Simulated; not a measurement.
# Collinear magnetic orders of EuZnGe

Aim: find out whether EuZnGe carries moments, and which collinear order costs least.

Method: PBE with U = 4.8 eV on Eu f; plane-wave spin-polarised DFT, collinear, default PAW files, self-consistent single point.

In doubt: couplings from runs with rigid moments are approximate, which bears on exchange couplings and what follows from them.

## Step 1: Set-up

It takes space group Pmmm (No. 47, orthorhombic). Conventional cell: a = 4.312 Å, b = 4.344 Å, c = 7.506 Å, α = 90.00°, β = 90.00°, γ = 90.00°. Eu has 8 Ge at 3.31 Å and 4 Zn at 3.31 Å nearest. Eu has 4 Ge at 3.30 Å and 8 Zn at 3.31 Å nearest. Nearest to Zn lie 2 Ge at 2.49 Å and 1 Zn at 2.50 Å and 6 Eu at 3.31 Å. Nearest to Ge lie 2 Zn at 2.49 Å and 1 Ge at 2.52 Å and 6 Eu at 3.30 to 3.31 Å. Farther neighbours are not listed.

## Step 2: Start 1: ferro ++

The first start has every moment pointing the same way.

Contents of input.yaml:

```yaml
crystal:
  lattice:
    - [4.312046, 0.0, 0.0]
    - [0.0, 4.343709, 0.0]
    - [0.0, 0.0, 7.506307]
  atoms:
    - { symbol: Eu, position: [0.0, 0.0, 0.0], spin: 7.0 }
    - { symbol: Eu, position: [0.5, 0.0, 0.5], spin: 7.0 }
    - { symbol: Zn, position: [0.0, 0.5, 0.333502] }
    - { symbol: Zn, position: [0.0, 0.5, 0.666498] }
    - { symbol: Ge, position: [0.5, 0.5, 0.168163] }
    - { symbol: Ge, position: [0.5, 0.5, 0.831837] }
magnetization:
  spin_polarized: true
kpoints:
  mp_grid: { grid: [10, 10, 6] }
hamiltonian:
  xc: pbe
  hubbard:
    sites: [{ species: Eu, l: f, u_eff: 4.8 }]
    projectors: ortho-atomic
scf:
  occupations: { method: fermi_dirac, width: 0.1 }
  lower_state_search: "off"
checkpoint:
  write: ground.run
  compress: false
  write_wavefunctions: false
  write_every: 100000
```

Launch:

```console
> dft run input.yaml --threads 4 --pin off --max-ram 8192MiB --backend cpu --events-out ev --progress --plain --runs-dir out
```

Numbers of over 12 decimals in the logs are rounded to 6 here.

The log of the run:

```text
Engine: dft, aarch64-unknown-linux-gnu
Pseudopotentials: kind: paw
Pseudopotential: Eu, paw, valence charge 17, recommended cutoff 420 eV (normal), Eu.paw
Pseudopotential: Zn, paw, valence charge 12, recommended cutoff 420 eV (normal), Zn.paw
Pseudopotential: Ge, paw, valence charge 14, recommended cutoff 420 eV (normal), Ge.paw
Functional definition: PBE
  parameter kappa = 0.804
  parameter beta = 0.066725
  exchange = pbe_x(kappa = kappa, mu = beta*pi^2/3)
  correlation = pbe_c(beta = beta)
Crystal: 6 atoms, lattice volume = 140.595 Å³
Basis set: ecut = 420 eV, 2737 PW (Γ)
Bands: 60, of which v1, the nominal top of the filled ones, is band 43 counted from 1 (42 counted from 0)
Symmetry: 8 space group operations
Space group: Pmmm (ITA 47), of the structure as read, at distance tolerance 5.2e-5 Å
Magnetic group: BNS 47.249 (UNI 347), of the structure as read, at distance tolerance 5.2e-5 Å
k-points: 144 of 600
Non-local potential: Eu, projectors of the file, l = 0: 3, l = 1: 2, l = 2: 2, l = 3: 3
Non-local potential: Zn, projectors of the file, l = 0: 2, l = 1: 2, l = 2: 3, l = 3: 1
Non-local potential: Ge, projectors of the file, l = 0: 2, l = 1: 2, l = 2: 3, l = 3: 1
PAW form: soft (Blöchl's): semilocal exchange-correlation on the pseudo side does not see the compensation charge
PAW one-centre angular grid: Eu, 590 points (default); XC on 64 Gauss nodes
PAW one-centre angular grid: Zn, 590 points (default); XC on 64 Gauss nodes
PAW one-centre angular grid: Ge, 590 points (default); XC on 64 Gauss nodes
Initial density: superposition of atomic densities (chi_scale 0.1, normalization cell)
Starting moments: Σ|m| = 14 μB on 2 of 6 sites
Initial wavefunctions: pseudopotential atomic-orbital guess
Functional: x = pbe(κ = 0.804, μ = 0.219515), c = pbe(β = 0.066725)
SCF iter   1: F=—  HF=-32760.748501 eV  |F-HF|=—  |Δ(HF+E_count)|=         —  Δρ=2.47e-1 (↑2.47e-1 ↓1.86e-1)  dr2=9.32e0  dr2_m=5.94e1  M=15.004 μB ∫|m|=15.216 μB  β_m=1.00  ethr=3.10e-3  ⟨swp⟩=6.1  Hψ=67270  notcnv=0  defer=20
preconditioner: auto → Kerker (q_TF=auto, 2.514 Å⁻¹)  [metal: Δε(μ)=0.004 eV  Ē_g=14.720 eV  σ=0.100 eV  W_gap=0.01  n_scr=38 (ndim 8)  ℏωp=28.4 eV  f_vac=0.000  D(μ)=2.89/eV (n_scr^D=16)]
spin=Collinear: Kerker preconditioning applied to the charge; magnetization (m = ρ↑ − ρ↓) channel mixes plain (no charge-response kernel on spin).
SCF iter   2: F=—  HF=-32746.161475 eV  |F-HF|=—  |Δ(HF+E_count)|=    1.46e1  Δρ=4.54e-2 (↑4.54e-2 ↓2.09e-2)  dr2=2.69e0  dr2_m=1.18e0  M=14.528 μB ∫|m|=14.787 μB  β_m=1.00  ethr=3.10e-3  ⟨swp⟩=3.6  Hψ=45630  notcnv=0  defer=1166
SCF iter   3: F=—  HF=-32753.130656 eV  |F-HF|=—  |Δ(HF+E_count)|=    6.97e0  Δρ=1.10e-2 (↑1.10e-2 ↓7.53e-3)  dr2=8.55e-1  dr2_m=1.78e-2  M=14.376 μB ∫|m|=14.600 μB  β_m=1.00  ethr=3.10e-3  ⟨swp⟩=3.8  Hψ=33162  notcnv=0  defer=1504
SCF iter   4: F=—  HF=-32756.228503 eV  |F-HF|=—  |Δ(HF+E_count)|=    3.10e0  Δρ=1.37e-2 (↑1.37e-2 ↓2.63e-3)  dr2=1.89e-1  dr2_m=5.55e-2  M=14.297 μB ∫|m|=14.498 μB  β_m=0.30  ethr=9.94e-4  ⟨swp⟩=4.4  Hψ=44861  notcnv=0  defer=1546
SCF iter   5: F=—  HF=-32760.820405 eV  |F-HF|=—  |Δ(HF+E_count)|=    4.59e0  Δρ=6.93e-3 (↑6.93e-3 ↓5.57e-3)  dr2=1.83e-1  dr2_m=7.25e-3  M=14.375 μB ∫|m|=14.566 μB  β_m=1.00  ethr=2.20e-4  ⟨swp⟩=3.9  Hψ=33360  notcnv=0  defer=1555
SCF iter   6: F=—  HF=-32762.250220 eV  |F-HF|=—  |Δ(HF+E_count)|=    1.43e0  Δρ=3.58e-3 (↑3.58e-3 ↓2.94e-3)  dr2=5.14e-2  dr2_m=8.51e-4  M=14.348 μB ∫|m|=14.526 μB  β_m=1.00  ethr=2.13e-4  ⟨swp⟩=3.0  Hψ=33645  notcnv=0  defer=1554
SCF iter   7: F=—  HF=-32763.009655 eV  |F-HF|=—  |Δ(HF+E_count)|=   7.59e-1  Δρ=8.62e-3 (↑8.62e-3 ↓7.40e-4)  dr2=7.87e-2  dr2_m=2.73e-2  M=14.278 μB ∫|m|=14.457 μB  β_m=0.30  ethr=5.98e-5  ⟨swp⟩=3.2  Hψ=36969  notcnv=0  defer=1553
SCF iter   8: F=—  HF=-32763.259980 eV  |F-HF|=—  |Δ(HF+E_count)|=   2.50e-1  Δρ=1.21e-3 (↑8.03e-4 ↓1.21e-3)  dr2=1.31e-3  dr2_m=9.91e-4  M=14.328 μB ∫|m|=14.505 μB  β_m=1.00  ethr=5.98e-5  ⟨swp⟩=2.5  Hψ=28293  notcnv=0  defer=1532
SCF iter   9: F=—  HF=-32763.403574 eV  |F-HF|=—  |Δ(HF+E_count)|=   1.44e-1  Δρ=8.33e-4 (↑8.33e-4 ↓4.91e-4)  dr2=5.26e-4  dr2_m=4.46e-4  M=14.329 μB ∫|m|=14.508 μB  β_m=0.30  ethr=1.52e-6  ⟨swp⟩=2.5  Hψ=36587  notcnv=0  defer=1524
SCF iter  10: F=—  HF=-32763.464666 eV  |F-HF|=—  |Δ(HF+E_count)|=   6.11e-2  Δρ=5.33e-4 (↑2.90e-4 ↓5.33e-4)  dr2=1.17e-4  dr2_m=1.96e-4  M=14.334 μB ∫|m|=14.512 μB  β_m=1.00  ethr=6.12e-7  ⟨swp⟩=2.1  Hψ=28541  notcnv=0  defer=1522
SCF iter  11: F=—  HF=-32763.497283 eV  |F-HF|=—  |Δ(HF+E_count)|=   3.26e-2  Δρ=3.41e-4 (↑3.41e-4 ↓2.09e-4)  dr2=3.46e-5  dr2_m=8.89e-5  M=14.335 μB ∫|m|=14.514 μB  β_m=0.30  ethr=1.36e-7  ⟨swp⟩=3.0  Hψ=33548  notcnv=0  defer=1522
Mixer restart at iter 11: flushing history
spin-set hold released at iteration 11 (settled: charge residual and site-moment steps within their bounds): the magnetisation degrees of freedom join the quasi-Newton model from the next iteration; the mixer history was flushed
SCF iter  12: F=—  HF=-32763.512159 eV  |F-HF|=—  |Δ(HF+E_count)|=   1.49e-2  Δρ=2.60e-4 (↑1.37e-4 ↓2.60e-4)  dr2=5.07e-5  dr2_m=4.55e-5  M=14.337 μB ∫|m|=14.515 μB  β_m=0.65  ethr=4.02e-8  ⟨swp⟩=2.5  Hψ=32289  notcnv=0  defer=1523
SCF iter  13: F=—  HF=-32763.527720 eV  |F-HF|=—  |Δ(HF+E_count)|=   1.56e-2  Δρ=1.03e-3 (↑1.03e-3 ↓1.30e-4)  dr2=9.39e-4  dr2_m=4.23e-4  M=14.332 μB ∫|m|=14.510 μB  β_m=0.50  ethr=4.02e-8  ⟨swp⟩=3.1  Hψ=44224  notcnv=0  defer=1523
SCF iter  14: F=—  HF=-32763.527341 eV  |F-HF|=—  |Δ(HF+E_count)|=   3.80e-4  Δρ=2.24e-4 (↑2.24e-4 ↓1.26e-4)  dr2=1.12e-5  dr2_m=3.90e-5  M=14.336 μB ∫|m|=14.514 μB  β_m=0.75  ethr=4.02e-8  ⟨swp⟩=2.6  Hψ=31739  notcnv=0  defer=1523
SCF iter  15: F=—  HF=-32763.527360 eV  |F-HF|=—  |Δ(HF+E_count)|=   1.93e-5  Δρ=8.36e-5 (↑8.36e-5 ↓2.64e-5)  dr2=5.07e-6  dr2_m=3.52e-6  M=14.337 μB ∫|m|=14.515 μB  β_m=0.87  ethr=1.31e-8  ⟨swp⟩=2.0  Hψ=27417  notcnv=0  defer=1523
SCF iter  16: F=—  HF=-32763.527361 eV  |F-HF|=—  |Δ(HF+E_count)|=   7.66e-7  Δρ=4.44e-5 (↑4.44e-5 ↓1.33e-5)  dr2=3.05e-6  dr2_m=5.82e-7  M=14.337 μB ∫|m|=14.515 μB  β_m=0.62  ethr=5.90e-9  ⟨swp⟩=2.0  Hψ=28011  notcnv=0  defer=1523
SCF iter  17: F=—  HF=-32763.527359 eV  |F-HF|=—  |Δ(HF+E_count)|=   1.23e-6  Δρ=4.69e-6 (↑3.08e-6 ↓4.69e-6)  dr2=1.17e-7  dr2_m=1.02e-8  M=14.337 μB ∫|m|=14.515 μB  β_m=0.81  ethr=3.54e-9  ⟨swp⟩=2.0  Hψ=25542  notcnv=0  defer=1523
SCF iter  18: F=-32763.527360 eV  HF=-32763.527360 eV  |F-HF|=1.65e-8  |Δ(HF+E_count)|=   6.21e-8  Δρ=2.01e-6 (↑1.58e-6 ↓2.01e-6)  dr2=3.37e-8  dr2_m=1.42e-9  M=14.338 μB ∫|m|=14.515 μB  ethr=1.16e-10  ⟨swp⟩=13.4  Hψ=77898  notcnv=0
SCF 1 converged in 18 iterations: F = -32763.527360 eV  dr2 = 3.37e-8
  greatest PAW one-centre occupation: 1.000 electrons in one spin orbital (limit 2), on the Eu atom at site 1 (counted from 0), in its partial waves of l = 0
SCF converged after 18 iterations
Magnetization: 14.3375 μB (50.1688 up, 35.8312 down)
Absolute magnetization: 14.5179 μB (∫|ρ↑−ρ↓|, with the PAW one-centre terms)
Spin contamination: 0.0718 ħ² per cell (⟨S²⟩ above its minimum at these occupations)
Per-site moments (μB) at R_I (Å): [(6.922667, 1.365540), (6.947556, 1.363210), (0.0036959, 1.026183), (0.0036959, 1.026183), (-0.023937, 1.026183), (-0.023937, 1.026183)]
Free energy (F): -32763.527360 eV
Harris-Foulkes:  -32763.527360 eV  (|F-HF|=1.65e-8)
Internal energy: -32763.441109 eV  (E = F + TS)
E sigma→0 (E₀):  -32763.484234 eV
Entropy (-TS):   -0.086251 eV (-14.375 meV/atom)
Fermi energy:    10.350686 eV
--- Per-component energies (eV) ---
  E_band       = -181.027009
  E_kinetic    = 1187.713140
  E_local      = -11872.360787  (includes V_loc(G=0)·N_el)
  E_nonlocal   = 3010.885981
  E_hartree    = 5010.218776
  E_xc         = -781.795806
  E_vxc        = -641.214673  (∫ρ·V_xc dr)
  E_hubbard    = 0.385043  (on-site DFT+U / exact-exchange correction)
  E_vhub       = -32.520582  (the Hubbard potential's part of the band-sum identity)
  E_paw        = -20466.679998  (= ΣΔE_a)
  E_vpaw       = -1853.960957  (= ΣTr[D̂ρ^β])
  E_aug_tail   = -0.000034  (compensation charges beyond the density's cutoff)
  E_ewald      = -8851.807424
  E_smearing   = -0.086251  (= −TS)
  E_closure    = 0.000000  (closes the sum)
  Σ components = -32763.527360   (vs F -32763.527360, Δ=0.00e0)
Occupation matrices written to <dir>
```

Elapsed: 65 s, on 4 threads of Arm Neoverse V2, shared host; peak memory 2 GiB; 4 min of CPU time.

Site moment by atom:

```csv
atom,site moment (μB)
Eu1,6.92
Eu2,6.95
Zn3,0.00
Zn4,0.00
Ge5,-0.02
Ge6,-0.02
```

The run ends ferromagnetic, with moments up to 6.95 μB.

## Step 3: Run 2 (antiferro +−)

Opposed moments come next; the k mesh has the same density, so that energies compare.

Edit input.yaml of step 2 so:

```diff
@@ -7,3 +7,3 @@
     - { symbol: Eu, position: [0.0, 0.0, 0.0], spin: 7.0 }
-    - { symbol: Eu, position: [0.5, 0.0, 0.5], spin: 7.0 }
+    - { symbol: Eu, position: [0.5, 0.0, 0.5], spin: -7.0 }
     - { symbol: Zn, position: [0.0, 0.5, 0.333502] }
```

The log of the run:

```text
[...]
Crystal: 6 atoms, lattice volume = 140.595 Å³
Basis set: ecut = 420 eV, 2737 PW (Γ)
Bands: 60, of which v1, the nominal top of the filled ones, is band 43 counted from 1 (42 counted from 0)
[... 1 set-up line left out ...]
[...]
k-points: 144 of 600
[...]
Starting moments: Σ|m| = 14 μB on 2 of 6 sites
Starting magnetic order: compensated ferrimagnet; no operation exchanges its spin sublattices
[...]
SCF iter   1: F=—  HF=-32760.778481 eV  |F-HF|=—  |Δ(HF+E_count)|=         —  Δρ=2.19e-1 (↑2.18e-1 ↓2.19e-1)  dr2=9.34e0  dr2_m=5.95e1  M=-0.028 μB ∫|m|=14.924 μB  β_m=1.00  ethr=3.10e-3  ⟨swp⟩=5.8  Hψ=68150  notcnv=0  defer=336
[...]
SCF iter  18: F=-32763.511570 eV  HF=-32763.511570 eV  |F-HF|=1.19e-8  |Δ(HF+E_count)|=   3.57e-8  Δρ=1.85e-6 (↑1.85e-6 ↓1.30e-6)  dr2=2.66e-8  dr2_m=8.48e-10  M=-0.086 μB ∫|m|=14.285 μB  ethr=1.14e-10  ⟨swp⟩=1.1  Hψ=46253  notcnv=0
SCF 1 converged in 18 iterations: F = -32763.511570 eV  dr2 = 2.66e-8
[...]
SCF converged after 18 iterations
an eigenvalue changed by more than its tolerance at an iteration that met the thresholds in force, so the SCF went on 1 time: the last check found none over its tolerance
Magnetization: -0.0863 μB (42.9569 up, 43.0431 down)
Absolute magnetization: 14.2902 μB (∫|ρ↑−ρ↓|, with the PAW one-centre terms)
[...]
Per-site moments (μB) at R_I (Å): [(6.910773, 1.365540), (-6.929966, 1.363210), (-0.000582784, 1.026183), (-0.000582784, 1.026183), (-0.00187609, 1.026183), (-0.00187609, 1.026183)]
Free energy (F): -32763.511570 eV
[...]
Internal energy: -32763.427782 eV  (E = F + TS)
E sigma→0 (E₀):  -32763.469676 eV
Entropy (-TS):   -0.083788 eV (-13.965 meV/atom)
Fermi energy:    10.354859 eV
[...]
Occupation matrices written to <dir>
```

It took 69 s on 4 threads; peak memory 2.1 GiB; 4.6 min of CPU time.

Site moment by atom:

```csv
atom,site moment (μB)
Eu1,6.91
Eu2,-6.93
Zn3,0.00
Zn4,0.00
Ge5,0.00
Ge6,0.00
```

The run ends antiferromagnetic, with moments up to 6.93 μB, 2.63 meV an atom above the first run in free energy.

## Step 4: Start 3: antiferro q=(0,1/2,1/2) +−+−

Wavevectors q are in fractions of the reciprocal vectors of the first cell as typed.

The cell is doubled to 12 atoms to hold this order.

input.yaml, the sections that differ from step 3:

```yaml
crystal:
  lattice:
    - [4.312046, 0.0, 0.0]
    - [0.0, 8.687418, 0.0]
    - [0.0, 4.343709, 7.506307]
  atoms:
    - { symbol: Eu, position: [0.0, 0.0, 0.0], spin: 7.0 }
    - { symbol: Eu, position: [0.0, 0.5, 0.0], spin: -7.0 }
    - { symbol: Eu, position: [0.5, 0.75, 0.5], spin: 7.0 }
    - { symbol: Eu, position: [0.5, 0.25, 0.5], spin: -7.0 }
    - { symbol: Zn, position: [0.0, 0.083249, 0.333502] }
    - { symbol: Zn, position: [0.0, 0.583249, 0.333502] }
    - { symbol: Zn, position: [0.0, 0.916751, 0.666498] }
    - { symbol: Zn, position: [0.0, 0.416751, 0.666498] }
    - { symbol: Ge, position: [0.5, 0.1659185, 0.168163] }
    - { symbol: Ge, position: [0.5, 0.6659185, 0.168163] }
    - { symbol: Ge, position: [0.5, 0.8340815, 0.831837] }
    - { symbol: Ge, position: [0.5, 0.3340815, 0.831837] }
kpoints:
  mp_grid: { grid: [9, 5, 5] }
# magnetization, hamiltonian, scf, checkpoint: as in step 3
```

The log of the run:

```text
[...]
Crystal: 12 atoms, lattice volume = 281.190 Å³
Basis set: ecut = 420 eV, 5473 PW (Γ)
Bands: 120, of which v1, the nominal top of the filled ones, is band 86 counted from 1 (85 counted from 0)
Symmetry: 4 space group operations
[...]
k-points: 45 of 225 (time reversal used)
[...]
Starting moments: Σ|m| = 28 μB on 4 of 12 sites
[...]
Free energy (F): -65527.027998 eV
[...]
Internal energy: -65526.859441 eV  (E = F + TS)
E sigma→0 (E₀):  -65526.943720 eV
Entropy (-TS):   -0.168557 eV (-14.046 meV/atom)
Fermi energy:    10.365859 eV
[...]
Occupation matrices written to <dir>
[key lines of the parts left out:]
SCF converged after 17 iterations
Magnetization: 0.0000 μB (86.0000 up, 86.0000 down)
```

Wall time 83 s (4 threads); peak memory 2.6 GiB.

Site moment by atom:

```csv
atom,site moment (μB)
Eu1,6.92
Eu2,-6.92
Eu3,6.93
Eu4,-6.93
Zn5,0.00
Zn6,0.00
Zn7,0.00
Zn8,0.00
Ge9,0.00
Ge10,0.00
Ge11,0.00
Ge12,0.00
```

The run ends antiferromagnetic, with moments up to 6.93 μB, 2.23 meV an atom above the first run in free energy.

## Step 5: Run 4 (antiferro q=(0,1/2,0) +−+−)

A self-consistent run from these starting moments shows which magnetic state they lead to.

This order needs a doubled cell of 12 atoms.

This run holds the same structure in another cell (c 8.673 → 7.506 Å, α 59.9 → 90.0°).

input.yaml, the sections that differ from step 4:

```yaml
crystal:
  lattice:
    - [4.312046, 0.0, 0.0]
    - [0.0, 8.687418, 0.0]
    - [0.0, 0.0, 7.506307]
  atoms:
    - { symbol: Eu, position: [0.0, 0.0, 0.0], spin: 7.0 }
    - { symbol: Eu, position: [0.0, 0.5, 0.0], spin: -7.0 }
    - { symbol: Eu, position: [0.5, 0.0, 0.5], spin: 7.0 }
    - { symbol: Eu, position: [0.5, 0.5, 0.5], spin: -7.0 }
    - { symbol: Zn, position: [0.0, 0.25, 0.333502] }
    - { symbol: Zn, position: [0.0, 0.75, 0.333502] }
    - { symbol: Zn, position: [0.0, 0.25, 0.666498] }
    - { symbol: Zn, position: [0.0, 0.75, 0.666498] }
    - { symbol: Ge, position: [0.5, 0.25, 0.168163] }
    - { symbol: Ge, position: [0.5, 0.75, 0.168163] }
    - { symbol: Ge, position: [0.5, 0.25, 0.831837] }
    - { symbol: Ge, position: [0.5, 0.75, 0.831837] }
kpoints:
  mp_grid: { grid: [10, 5, 6] }
# magnetization, hamiltonian, scf, checkpoint: as in step 4
```

The log of the run:

```text
[...]
Crystal: 12 atoms, lattice volume = 281.190 Å³
Basis set: ecut = 420 eV, 5483 PW (Γ)
Bands: 120, of which v1, the nominal top of the filled ones, is band 86 counted from 1 (85 counted from 0)
[... 1 set-up line left out ...]
[...]
k-points: 72 of 300
[...]
Starting moments: Σ|m| = 28 μB on 4 of 12 sites
[...]
Free energy (F): -65527.020577 eV
[...]
Internal energy: -65526.854339 eV  (E = F + TS)
E sigma→0 (E₀):  -65526.937458 eV
Entropy (-TS):   -0.166238 eV (-13.853 meV/atom)
Fermi energy:    10.360159 eV
[...]
Occupation matrices written to <dir>
[key lines of the parts left out:]
SCF converged after 18 iterations
Magnetization: 0.0000 μB (86.0000 up, 86.0000 down)
```

Wall time 67 s (4 threads); peak memory 3.8 GiB.

The run ends antiferromagnetic, with moments up to 6.93 μB, 2.85 meV an atom above the first run in free energy.

## Step 6: The states side by side

Lowest of the starts tried; no proof of the ground state. Ranking, by row:

```csv
typed order,final state,order kept,energy over the lowest (meV an atom),energy (meV a magnetic atom),largest moment (μB),net moment (μB a cell),atoms
ferro ++,ferromagnetic,yes,0,0,6.948,14.34,6
"antiferro q=(0,1/2,1/2) +-+-",antiferromagnetic,yes,2.227,6.68,6.93,0,12
antiferro +-,antiferromagnetic,yes,2.631,7.895,6.93,-0.086,6
"antiferro q=(0,1/2,0) +-+-",antiferromagnetic,yes,2.845,8.536,6.925,0,12
```

## Step 7: Check by the couplings

Couplings from a run on the lowest state (rigid moments), for some of the shells:

```csv
pair,distance (Å),mean J (meV),range within the shell (meV)
Eu–Eu,4.31,0.662,1.1
Eu–Eu,4.33,0.477,0
Eu–Eu,4.34,0.674,0.47
Eu–Eu,6.12,-4.9e-4,0.89
Eu–Eu,6.13,0.112,0
Eu–Eu,7.48,-0.0799,0
Eu–Eu,7.51,-0.0468,0.014
Eu–Eu,8.62,4.3e-4,0.11
Eu–Eu,8.66,-0.0759,0.18
```

With E = −Σ J e·e over ordered pairs, summed pair by pair out to 11.43 Å, the orders cost (meV a magnetic atom):

```csv
typed order,self-consistent,from the couplings
ferro ++,0.0,0.0
"antiferro q=(0,1/2,1/2) +-+-",6.7,5.3
antiferro +-,7.9,6.3
"antiferro q=(0,1/2,0) +-+-",8.5,6.1
```

## Step 8: Summary of results

```json
{"lowest state found": "ferromagnetic (typed ferro ++)", "largest site moment in that state": "6.95 μB", "net moment a cell in that state": "14.3 μB", "next state": "antiferromagnetic, 6.68 meV a magnetic atom higher"}
```

Of the runs that finished, the ferromagnetic state from the start «ferro ++» lies lowest, with moments up to 6.95 μB, 6.7 meV a magnetic atom below the next, an antiferromagnetic state. The moments on Eu change by no more than 1 % between the orders, so they keep their size. The couplings rank the orders otherwise than the self-consistent runs; why was not tested.

**Limits.** The k meshes of the cells are not all equivalent, which blurs small differences. Only free energies at a smearing of 0.1 eV are compared; with states at the Fermi level the differences shift at zero width. Only the starts of this study were tried, which is no proof of the ground state: further patterns and wavevectors are not in the ranking. The cell is a computed entry of a database, at its computed volume; whether it is the phase that this substance takes at low temperature was not checked, so the results belong to this structure alone. The program's own search for lower states was off in the run that this rests on. The 4f shell is half filled, so it carries no orbital moment to first order.

[Logs and program files are shortened in this print: banners, set-up blocks, solver, clock and traceback lines can be left out without a mark of their own.]

[Logs are printed without paths, hosts, clocks, repeated set-up lines and the standing remarks that a program may print on its own settings, such as how far it seeks lower states.]

[Hosts, paths, dates, database ids (printed as entryN), source tags and the programs' standing remarks are cut or masked in the printed files.]

[Where a cell is said to come from a database of computed structures, the database is the Materials Project.]
